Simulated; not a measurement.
# An extra electron or hole in a frame of liquid mixture of pyrrole and H2O from 300 K (156 atoms)

Does an extra electron or hole in a frame of liquid mixture of pyrrole and H2O from 300 K (156 atoms) stay spread out, or do the atoms trap it?

Calculated with an electronic-structure code; Kohn-Sham DFT, LDA, PAW (set soft_2), plane waves.

### 1. Starting point

The cell holds 156 atoms: 60 C, 15 N, 79 H and 2 O. Its edges and angles: a = 12.125 Å, b = 12.125 Å, c = 12.125 Å, α = 90.0°, β = 90.0°, γ = 90.0°. 15 pyrrole, 2 H2O placed at random, at 0.971 g/cm³; overlaps pushed apart, then 10 ps at 450 K with MMFF94 bonds, angles, torsions, charges and radii (Halgren, J. Comput. Chem. 17, 490 (1996)) in harmonic and 12-6 forms; SPC/E water (Berendsen, Grigera and Straatsma, J. Phys. Chem. 91, 6269 (1987)). Snapshot after 20 ps at 300 K and fixed volume.

Limits known from the start: The network of contacts between molecules at the start is that of the classical potential that made the cell, and needn't be the one that DFT or experiment would give. Only the Γ point is sampled, in a cell whose shortest periodic width is 12 Å. The liquid is relaxed first, so the results are those of a frozen frame at zero temperature.

### 2. Single point at the start

A single point comes first, to see the forces before anything moves.

The input, input.yaml:

```yaml
crystal:
  lattice:
    - [12.12516, 0.0, 0.0]
    - [0.0, 12.12516, 0.0]
    - [0.0, 0.0, 12.12516]
  atoms:
    - { symbol: C, position: [0.29291, 0.13015, 0.9871] }
    - { symbol: C, position: [0.32416, 0.13281, 0.87438] }
    - { symbol: C, position: [0.43104, 0.17581, 0.87252] }
    - { symbol: "N", position: [0.46027, 0.2039, 0.97999] }
    - { symbol: C, position: [0.37864, 0.17316, 0.05208] }
    - { symbol: H, position: [0.2101, 0.10073, 0.01659] }
    - { symbol: H, position: [0.27103, 0.10505, 0.80268] }
    - { symbol: H, position: [0.49237, 0.19222, 0.80718] }
    - { symbol: H, position: [0.53512, 0.2218, 0.00975] }
    - { symbol: H, position: [0.38982, 0.1688, 0.13845] }
    - { symbol: C, position: [0.22381, 0.84485, 0.79417] }
    - { symbol: C, position: [0.12216, 0.79341, 0.78897] }
    - { symbol: C, position: [0.13547, 0.69392, 0.74201] }
    - { symbol: "N", position: [0.24883, 0.6783, 0.72619] }
    - { symbol: C, position: [0.30152, 0.77324, 0.76045] }
    - { symbol: H, position: [0.24562, 0.92196, 0.83404] }
    - { symbol: H, position: [0.04156, 0.82773, 0.81813] }
    - { symbol: H, position: [0.07657, 0.63012, 0.72167] }
    - { symbol: H, position: [0.28249, 0.60706, 0.69701] }
    - { symbol: H, position: [0.39197, 0.77855, 0.76107] }
    - { symbol: C, position: [0.21029, 0.54361, 0.1228] }
    - { symbol: C, position: [0.20681, 0.57051, 0.01006] }
    - { symbol: C, position: [0.27044, 0.48788, 0.95777] }
    - { symbol: "N", position: [0.29608, 0.40896, 0.0327] }
    - { symbol: C, position: [0.27678, 0.45142, 0.13694] }
    - { symbol: H, position: [0.16595, 0.58943, 0.18285] }
    - { symbol: H, position: [0.16798, 0.63982, 0.97122] }
    - { symbol: H, position: [0.27467, 0.47178, 0.87145] }
    - { symbol: H, position: [0.3343, 0.33432, 0.01088] }
    - { symbol: H, position: [0.29953, 0.40914, 0.20926] }
    - { symbol: C, position: [0.6114, 0.57548, 0.42112] }
    - { symbol: C, position: [0.62284, 0.63516, 0.51143] }
    [... 118 atom lines left out ...]
    - { symbol: O, position: [0.04688, 0.75998, 0.26775] }
    - { symbol: H, position: [0.98914, 0.75086, 0.20956] }
    - { symbol: H, position: [0.01071, 0.76641, 0.34159] }
    - { symbol: O, position: [0.2626, 0.7154, 0.3318] }
    - { symbol: H, position: [0.3131, 0.74556, 0.27399] }
    - { symbol: H, position: [0.18485, 0.73647, 0.31408] }
kpoints:
  mp_grid: { grid: [1, 1, 1] }
hamiltonian:
  xc: lda
scf:
  occupations: { method: fixed }
output:
  forces: true
```

The run is started by

```console
$ dft run input.yaml --threads 4 --pin off --max-ram 8192MiB --backend cpu --events-out ev --progress --plain --runs-dir out
```

Numbers of over 12 decimals in the logs are rounded to 6 here.

The log of the run:

```text
[...]
Pseudopotentials: kind: paw
Pseudopotential: C, paw, valence charge 4, recommended cutoff 420 eV (normal), C.paw
Pseudopotential: N, paw, valence charge 5, recommended cutoff 420 eV (normal), N.paw
Pseudopotential: H, paw, valence charge 1, recommended cutoff 420 eV (normal), H.paw
Pseudopotential: O, paw, valence charge 6, recommended cutoff 420 eV (normal), O.paw
[... 3 lines on functional and potentials left out ...]
Crystal: 156 atoms, lattice volume = 1782.635 Å³
Basis set: ecut = 420 eV, 34889 PW (Γ)
Bands: 359, of which v1, the nominal top of the filled ones, is band 203 counted from 1 (202 counted from 0)
Symmetry: 1 space group operations
Space group: P1 (ITA 1), of the structure as read, at distance tolerance 1.2e-4 Å
k-points: 1
[... 12 lines on functional and potentials left out ...]
Initial density: superposition of atomic densities (neutral atoms: chi_scale 0, normalization atom), corrected by the library's trained network
Initial wavefunctions: pseudopotential atomic-orbital guess
[...]
SCF iter   1: F=—  HF=-22524.547365 eV  |F-HF|=—  |Δ(HF+E_count)|=         —  Δρ=1.10e-2  dr2=2.26e0  ethr=1.77e-3  ⟨swp⟩=6.0  Hψ=1140  notcnv=0  defer=152
preconditioner: auto → Resta (q_TF=auto, 2.132 Å⁻¹)  ε∞=2.3  [insulator: Δε(μ)=3.792 eV  Ē_g=15.297 eV  n_scr=256 (ndim 8)  ℏωp=17.7 eV  f_vac=0.226  ε∞_Penn≈2.3]
SCF iter   2: F=—  HF=-22523.886599 eV  |F-HF|=—  |Δ(HF+E_count)|=   6.61e-1  Δρ=4.77e-3  dr2=3.33e-1  ethr=5.56e-4  ⟨swp⟩=2.0  Hψ=527  notcnv=0  defer=152
SCF iter   3: F=—  HF=-22523.808411 eV  |F-HF|=—  |Δ(HF+E_count)|=   7.82e-2  Δρ=1.92e-3  dr2=8.55e-2  ethr=8.21e-5  ⟨swp⟩=3.0  Hψ=416  notcnv=0  defer=58
automatic band count: iteration 3 solves 263 bands in place of 359: the levels show a gap, and the empty bands left out lie too high to hold charge; the band table lists the bands solved (type scf.n_extra_bands for more)
SCF iter   4: F=—  HF=-22523.795986 eV  |F-HF|=—  |Δ(HF+E_count)|=   1.24e-2  Δρ=5.24e-4  dr2=8.35e-3  ethr=2.10e-5  ⟨swp⟩=3.0  Hψ=415  notcnv=0  defer=58
SCF iter   5: F=—  HF=-22523.798626 eV  |F-HF|=—  |Δ(HF+E_count)|=   2.64e-3  Δρ=2.16e-4  dr2=1.24e-3  ethr=2.06e-6  ⟨swp⟩=3.0  Hψ=477  notcnv=0  defer=58
[...]
SCF iter   9: F=—  HF=-22523.801807 eV  |F-HF|=—  |Δ(HF+E_count)|=   3.51e-6  Δρ=4.15e-6  dr2=4.63e-7  ethr=1.23e-9  ⟨swp⟩=2.0  Hψ=410  notcnv=0  defer=58
SCF iter  10: F=-22523.801808 eV  HF=-22523.801808 eV  |F-HF|=3.89e-8  |Δ(HF+E_count)|=   5.98e-7  Δρ=1.97e-6  dr2=9.25e-8  ethr=2.46e-11  ⟨swp⟩=5.0  Hψ=935  notcnv=0
SCF 1 converged in 10 iterations: F = -22523.801808 eV  dr2 = 9.25e-8
[...]
SCF converged after 10 iterations
Free energy (F): -22523.801808 eV
Harris-Foulkes:  -22523.801808 eV  (|F-HF|=3.89e-8)
Internal energy: -22523.801808 eV  (E = F + TS)
E sigma→0 (E₀):  -22523.801808 eV
Fermi energy:    -0.197831 eV
--- Per-component energies (eV) ---
[...]
Σ components = -22523.801808   (vs F -22523.801808, Δ=0.00e0)
--- Forces (eV/Å), atoms counted from 1 ---
  atom   1  C     -0.51160104    -0.01796030     0.51412095
  atom   2  C      0.34322823     0.09514484    -0.04470163
  atom   3  C      0.21741595     0.48926150     0.77629159
  atom   4  N     -1.56845155    -1.16685172    -0.60268327
[...]
atom 156  H      0.45986055    -0.09647603    -0.55383308
  max |Σ_I F_I| component: 7.87e-5 eV/Å
```

The job ended after 15 s (4 threads of Intel Xeon Platinum 8259CL at 2.50GHz (Skylake/Cascade Lake), shared host; peak memory 1.9 GiB).

The column dr2 measures how far the density is from self-consistency, as an energy; F and HF (Harris–Foulkes) agree once it is small.

The r.m.s. force at the start is 1.1 eV/Å.

### 3. Relaxation

The atoms are relaxed in the fixed cell, aiming at the force tolerance of the input.

The input, input.yaml:

```yaml
crystal:
  lattice:
    - [12.12516, 0.0, 0.0]
    - [0.0, 12.12516, 0.0]
    - [0.0, 0.0, 12.12516]
  atoms:
    [... the 156 atom lines of step 2 ...]
kpoints:
  mp_grid: { grid: [1, 1, 1] }
hamiltonian:
  xc: lda
scf:
  occupations: { method: fixed }
output:
  forces: true
relax:
  f_tol: 0.06
  max_steps: 150
```

The log of the run:

```text
[...]
Crystal: 156 atoms, lattice volume = 1782.635 Å³
Basis set: ecut = 420 eV, 34889 PW (Γ)
Bands: 359, of which v1, the nominal top of the filled ones, is band 203 counted from 1 (202 counted from 0)
Symmetry: 1 space group operations
[...]
k-points: 1
[...]
SCF iter   1: F=—  HF=-22524.547365 eV  |F-HF|=—  |Δ(HF+E_count)|=         —  Δρ=1.10e-2  dr2=2.26e0  ethr=1.77e-3  ⟨swp⟩=6.0  Hψ=1140  notcnv=0  defer=152
[...]
SCF iter   7: F=-22523.801802 eV  HF=-22523.801787 eV  |F-HF|=1.47e-5  |Δ(HF+E_count)|=   8.41e-5  Δρ=2.72e-5  dr2=1.66e-5  ethr=2.22e-8  ⟨swp⟩=3.0  Hψ=967  notcnv=0
SCF 1 converged in 7 iterations: F = -22523.801802 eV  dr2 = 1.66e-5
[...]
relax step   1: F+E_penalty+E_count = -22523.80180173 eV  Δ(F+E_penalty+E_count) = +0.000e0 eV  max|allowed force component| = 4.529e0 eV/Å  Δτ_max = 0.0000 Å  (7 SCF iters, dr2 threshold 9.00e-5 eV, accepted)
[... from here on, the SCF cycles and remarks between the steps are left out ...]
relax step   2: F+E_penalty+E_count = -22528.46173333 eV  Δ(F+E_penalty+E_count) = -4.660e0 eV  max|allowed force component| = 2.184e0 eV/Å  Δτ_max = 0.1929 Å  (6 SCF iters, dr2 threshold 1.00e-4 eV, accepted)
relax step   3: F+E_penalty+E_count = -22529.46955317 eV  Δ(F+E_penalty+E_count) = -1.008e0 eV  max|allowed force component| = 1.469e0 eV/Å  Δτ_max = 0.1877 Å  (6 SCF iters, dr2 threshold 1.00e-4 eV, accepted)
relax step   4: F+E_penalty+E_count = -22530.16248981 eV  Δ(F+E_penalty+E_count) = -6.929e-1 eV  max|allowed force component| = 5.039e-1 eV/Å  Δτ_max = 0.1949 Å  (6 SCF iters, dr2 threshold 1.00e-4 eV, accepted)
relax step   5: F+E_penalty+E_count = -22530.50763522 eV  Δ(F+E_penalty+E_count) = -3.451e-1 eV  max|allowed force component| = 7.042e-1 eV/Å  Δτ_max = 0.1945 Å  (7 SCF iters, dr2 threshold 2.99e-5 eV, accepted)
relax step   6: F+E_penalty+E_count = -22530.72021496 eV  Δ(F+E_penalty+E_count) = -2.126e-1 eV  max|allowed force component| = 4.718e-1 eV/Å  Δτ_max = 0.1911 Å  (7 SCF iters, dr2 threshold 5.84e-5 eV, accepted)
relax step   7: F+E_penalty+E_count = -22530.83271775 eV  Δ(F+E_penalty+E_count) = -1.125e-1 eV  max|allowed force component| = 1.520e0 eV/Å  Δτ_max = 0.1941 Å  (6 SCF iters, dr2 threshold 9.99e-5 eV, accepted)
relax step   8: F+E_penalty+E_count = -22531.05586548 eV  Δ(F+E_penalty+E_count) = -2.231e-1 eV  max|allowed force component| = 2.225e-1 eV/Å  Δτ_max = 0.1905 Å  (6 SCF iters, dr2 threshold 1.00e-4 eV, accepted)
relax step   9: F+E_penalty+E_count = -22531.19119879 eV  Δ(F+E_penalty+E_count) = -1.353e-1 eV  max|allowed force component| = 3.777e-1 eV/Å  Δτ_max = 0.1940 Å  (10 SCF iters, accepted)
relax step  10: F+E_penalty+E_count = -22531.27122404 eV  Δ(F+E_penalty+E_count) = -8.003e-2 eV  max|allowed force component| = 9.810e-1 eV/Å  Δτ_max = 0.1911 Å  (7 SCF iters, dr2 threshold 8.91e-6 eV, accepted)
relax step  11: F+E_penalty+E_count = -22531.36811858 eV  Δ(F+E_penalty+E_count) = -9.689e-2 eV  max|allowed force component| = 7.422e-1 eV/Å  Δτ_max = 0.1952 Å  (6 SCF iters, dr2 threshold 1.00e-4 eV, accepted)
relax step  12: F+E_penalty+E_count = -22531.43598806 eV  Δ(F+E_penalty+E_count) = -6.787e-2 eV  max|allowed force component| = 5.459e-1 eV/Å  Δτ_max = 0.1950 Å  (6 SCF iters, dr2 threshold 1.00e-4 eV, accepted)
relax step  13: F+E_penalty+E_count = -22531.50275823 eV  Δ(F+E_penalty+E_count) = -6.677e-2 eV  max|allowed force component| = 2.513e-1 eV/Å  Δτ_max = 0.1685 Å  (6 SCF iters, dr2 threshold 1.00e-4 eV, accepted)
relax step  14: F+E_penalty+E_count = -22531.57371420 eV  Δ(F+E_penalty+E_count) = -7.096e-2 eV  max|allowed force component| = 2.137e-1 eV/Å  Δτ_max = 0.1953 Å  (7 SCF iters, dr2 threshold 1.34e-5 eV, accepted)
relax step  15: F+E_penalty+E_count = -22531.62113210 eV  Δ(F+E_penalty+E_count) = -4.742e-2 eV  max|allowed force component| = 2.338e-1 eV/Å  Δτ_max = 0.1901 Å  (7 SCF iters, dr2 threshold 9.68e-6 eV, accepted)
relax step  16: F+E_penalty+E_count = -22531.66328753 eV  Δ(F+E_penalty+E_count) = -4.216e-2 eV  max|allowed force component| = 2.703e-1 eV/Å  Δτ_max = 0.1952 Å  (6 SCF iters, dr2 threshold 3.95e-5 eV, accepted)
relax step  17: F+E_penalty+E_count = -22531.69109948 eV  Δ(F+E_penalty+E_count) = -2.781e-2 eV  max|allowed force component| = 3.156e-1 eV/Å  Δτ_max = 0.1949 Å  (6 SCF iters, dr2 threshold 7.31e-5 eV, accepted)
relax step  18: F+E_penalty+E_count = -22531.72078714 eV  Δ(F+E_penalty+E_count) = -2.969e-2 eV  max|allowed force component| = 2.382e-1 eV/Å  Δτ_max = 0.1353 Å  (5 SCF iters, dr2 threshold 9.96e-5 eV, accepted)
relax step  19: F+E_penalty+E_count = -22531.75640054 eV  Δ(F+E_penalty+E_count) = -3.561e-2 eV  max|allowed force component| = 3.095e-1 eV/Å  Δτ_max = 0.1212 Å  (6 SCF iters, dr2 threshold 3.23e-5 eV, accepted)
relax step  20: F+E_penalty+E_count = -22531.78776226 eV  Δ(F+E_penalty+E_count) = -3.136e-2 eV  max|allowed force component| = 2.710e-1 eV/Å  Δτ_max = 0.1952 Å  (6 SCF iters, dr2 threshold 5.46e-5 eV, accepted)
[...]
relax step  25: F+E_penalty+E_count = -22531.89920109 eV  Δ(F+E_penalty+E_count) = -1.392e-2 eV  max|allowed force component| = 2.599e-1 eV/Å  Δτ_max = 0.1484 Å  (5 SCF iters, dr2 threshold 4.42e-5 eV, accepted)
[...]
relax step  31: F+E_penalty+E_count = -22531.95678856 eV  Δ(F+E_penalty+E_count) = -5.807e-3 eV  max|allowed force component| = 7.162e-2 eV/Å  Δτ_max = 0.0641 Å  (9 SCF iters, accepted)
relax step  32: F+E_penalty+E_count = -22531.96387820 eV  Δ(F+E_penalty+E_count) = -7.090e-3 eV  max|allowed force component| = 1.100e-1 eV/Å  Δτ_max = 0.1813 Å  (10 SCF iters, accepted)
[...]
relax step  35: F+E_penalty+E_count = -22531.97938694 eV  Δ(F+E_penalty+E_count) = -6.728e-3 eV  max|allowed force component| = 4.736e-2 eV/Å  Δτ_max = 0.1031 Å  (9 SCF iters, accepted)
relax step  36: F+E_penalty+E_count = -22531.98475602 eV  Δ(F+E_penalty+E_count) = -5.369e-3 eV  max|allowed force component| = 7.800e-2 eV/Å  Δτ_max = 0.1984 Å  (9 SCF iters, accepted)
relax step  37: F+E_penalty+E_count = -22531.98737486 eV  Δ(F+E_penalty+E_count) = -2.619e-3 eV  max|allowed force component| = 9.981e-2 eV/Å  Δτ_max = 0.1122 Å  (9 SCF iters, accepted)
[...]
relax step  39: F+E_penalty+E_count = -22531.99485770 eV  Δ(F+E_penalty+E_count) = -3.653e-3 eV  max|allowed force component| = 3.997e-2 eV/Å  Δτ_max = 0.0562 Å  (9 SCF iters, accepted)
relax step  40: F+E_penalty+E_count = -22531.99841095 eV  Δ(F+E_penalty+E_count) = -3.553e-3 eV  max|allowed force component| = 7.418e-2 eV/Å  Δτ_max = 0.1144 Å  (9 SCF iters, accepted)
relax step  41: F+E_penalty+E_count = -22532.00132479 eV  Δ(F+E_penalty+E_count) = -2.914e-3 eV  max|allowed force component| = 1.129e-1 eV/Å  Δτ_max = 0.0948 Å  (9 SCF iters, accepted)
[...]
relax step  45: F+E_penalty+E_count = -22532.03662167 eV  Δ(F+E_penalty+E_count) = -1.166e-2 eV  max|allowed force component| = 3.363e-1 eV/Å  Δτ_max = 0.1951 Å  (5 SCF iters, dr2 threshold 6.86e-5 eV, accepted)
relax step  46: F+E_penalty+E_count = -22532.04552127 eV  Δ(F+E_penalty+E_count) = -8.900e-3 eV  max|allowed force component| = 3.406e-1 eV/Å  Δτ_max = 0.1645 Å  (5 SCF iters, dr2 threshold 1.00e-4 eV, accepted)
relax step  47: F+E_penalty+E_count = -22532.05709202 eV  Δ(F+E_penalty+E_count) = -1.157e-2 eV  max|allowed force component| = 1.912e-1 eV/Å  Δτ_max = 0.0354 Å  (5 SCF iters, dr2 threshold 1.00e-4 eV, accepted)
relax step  48: F+E_penalty+E_count = -22532.06522659 eV  Δ(F+E_penalty+E_count) = -8.135e-3 eV  max|allowed force component| = 7.354e-2 eV/Å  Δτ_max = 0.0899 Å  (6 SCF iters, dr2 threshold 1.15e-5 eV, accepted)
relax step  49: F+E_penalty+E_count = -22532.07046146 eV  Δ(F+E_penalty+E_count) = -5.235e-3 eV  max|allowed force component| = 1.262e-1 eV/Å  Δτ_max = 0.0745 Å  (8 SCF iters, accepted)
relax step  50: F+E_penalty+E_count = -22532.07714867 eV  Δ(F+E_penalty+E_count) = -6.687e-3 eV  max|allowed force component| = 1.335e-1 eV/Å  Δτ_max = 0.1522 Å  (9 SCF iters, accepted)
relax step  51: F+E_penalty+E_count = -22532.08178041 eV  Δ(F+E_penalty+E_count) = -4.632e-3 eV  max|allowed force component| = 1.111e-1 eV/Å  Δτ_max = 0.0550 Å  (5 SCF iters, dr2 threshold 1.78e-5 eV, accepted)
relax step  52: F+E_penalty+E_count = -22532.09220426 eV  Δ(F+E_penalty+E_count) = -1.042e-2 eV  max|allowed force component| = 1.327e-1 eV/Å  Δτ_max = 0.1505 Å  (7 SCF iters, dr2 threshold 8.55e-6 eV, accepted)
relax step  53: F+E_penalty+E_count = -22532.09679763 eV  Δ(F+E_penalty+E_count) = -4.593e-3 eV  max|allowed force component| = 2.265e-1 eV/Å  Δτ_max = 0.1991 Å  (7 SCF iters, dr2 threshold 1.22e-5 eV, accepted)
relax step  54: F+E_penalty+E_count = -22532.10477889 eV  Δ(F+E_penalty+E_count) = -7.981e-3 eV  max|allowed force component| = 1.711e-1 eV/Å  Δτ_max = 0.0544 Å  (5 SCF iters, dr2 threshold 5.13e-5 eV, accepted)
relax step  55: F+E_penalty+E_count = -22532.10109849 eV  Δ(F+E_penalty+E_count) = +3.680e-3 eV  max|allowed force component| = 1.960e-1 eV/Å  Δτ_max = 0.0596 Å  (5 SCF iters, dr2 threshold 1.67e-5 eV, rejected (line search))
relax step  56: F+E_penalty+E_count = -22532.11186934 eV  Δ(F+E_penalty+E_count) = -7.090e-3 eV  max|allowed force component| = 4.561e-2 eV/Å  Δτ_max = 0.0289 Å  (8 SCF iters, accepted)
relax step  57: F+E_penalty+E_count = -22532.12054719 eV  Δ(F+E_penalty+E_count) = -8.678e-3 eV  max|allowed force component| = 4.531e-2 eV/Å  Δτ_max = 0.0979 Å  (8 SCF iters, accepted)
SCF converged after 8 iterations
Free energy (F): -22532.120547 eV
[...]
Internal energy: -22532.120547 eV  (E = F + TS)
E sigma→0 (E₀):  -22532.120547 eV
Fermi energy:    -0.380567 eV
[...]
--- Forces (eV/Å), atoms counted from 1 ---
  atom   1  C     -0.00300593     0.00780681     0.00422598
  atom   2  C      0.00431557    -0.01354421    -0.00487429
  atom   3  C     -0.00213269     0.00241316     0.00567527
  atom   4  N     -0.00091519     0.00369666     0.00075709
  atom   5  C      0.00447338    -0.00536437    -0.00333823
  atom   6  H     -0.00160965    -0.00034891    -0.00062477
  atom   7  H      0.00052844    -0.00152929    -0.00051074
  atom   8  H      0.00138222     0.00095074    -0.00004523
  atom   9  H      0.00404584    -0.00158735    -0.00079265
  atom  10  H      0.00082422    -0.00247272    -0.00148735
  atom  11  C      0.00154531     0.00489149     0.00219371
  atom  12  C     -0.00486331     0.00109066     0.00138924
  atom  13  C     -0.00662159    -0.00301383     0.00496510
  atom  14  N      0.00508548     0.00405963    -0.00442129
[...]
atom 155  H      0.00306581     0.00424616    -0.01847589
  atom 156  H     -0.00935241    -0.00718708     0.00127021
  max |Σ_I F_I| component: 6.08e-5 eV/Å
--- Relaxed structure (57 steps of the walk, 56 accepted, 0 SCFs on fresh bases) ---
  F+E_penalty+E_count = -22532.12054719 eV   max|allowed force component| = 4.531e-2 eV/Å
  atoms:
    - { symbol: C, position: [0.380469, 0.163519, 0.946221] }
    - { symbol: C, position: [0.414085, 0.229319, 0.856030] }
    - { symbol: C, position: [0.518108, 0.267827, 0.880234] }
    - { symbol: N, position: [0.547255, 0.228123, 0.980566] }
[...]
- { symbol: H, position: [0.154420, 0.757302, 0.303542] }
```

Run time: 7.5 min. Hardware: 4 threads; peak memory 1.8 GiB; 27 min of CPU time.

The relaxation converged after 57 steps, 8.32 eV below its start, with a largest force component of 0.045 eV/Å.

(Part 1 of 4 ends here.)

[Logs are printed without paths, hosts, clocks, repeated set-up lines and the standing remarks that a program may print on its own settings, such as how far it seeks lower states.]

[Hosts, paths, dates, database ids (printed as entryN), source tags and the programs' standing remarks are cut or masked in the printed files.]

[The MMFF94 radii named for the starting cell were scaled by 0.96; in molecules described by MMFF94, hydrogen bound to N, O or S took a small fixed 12-6 site in their place.]
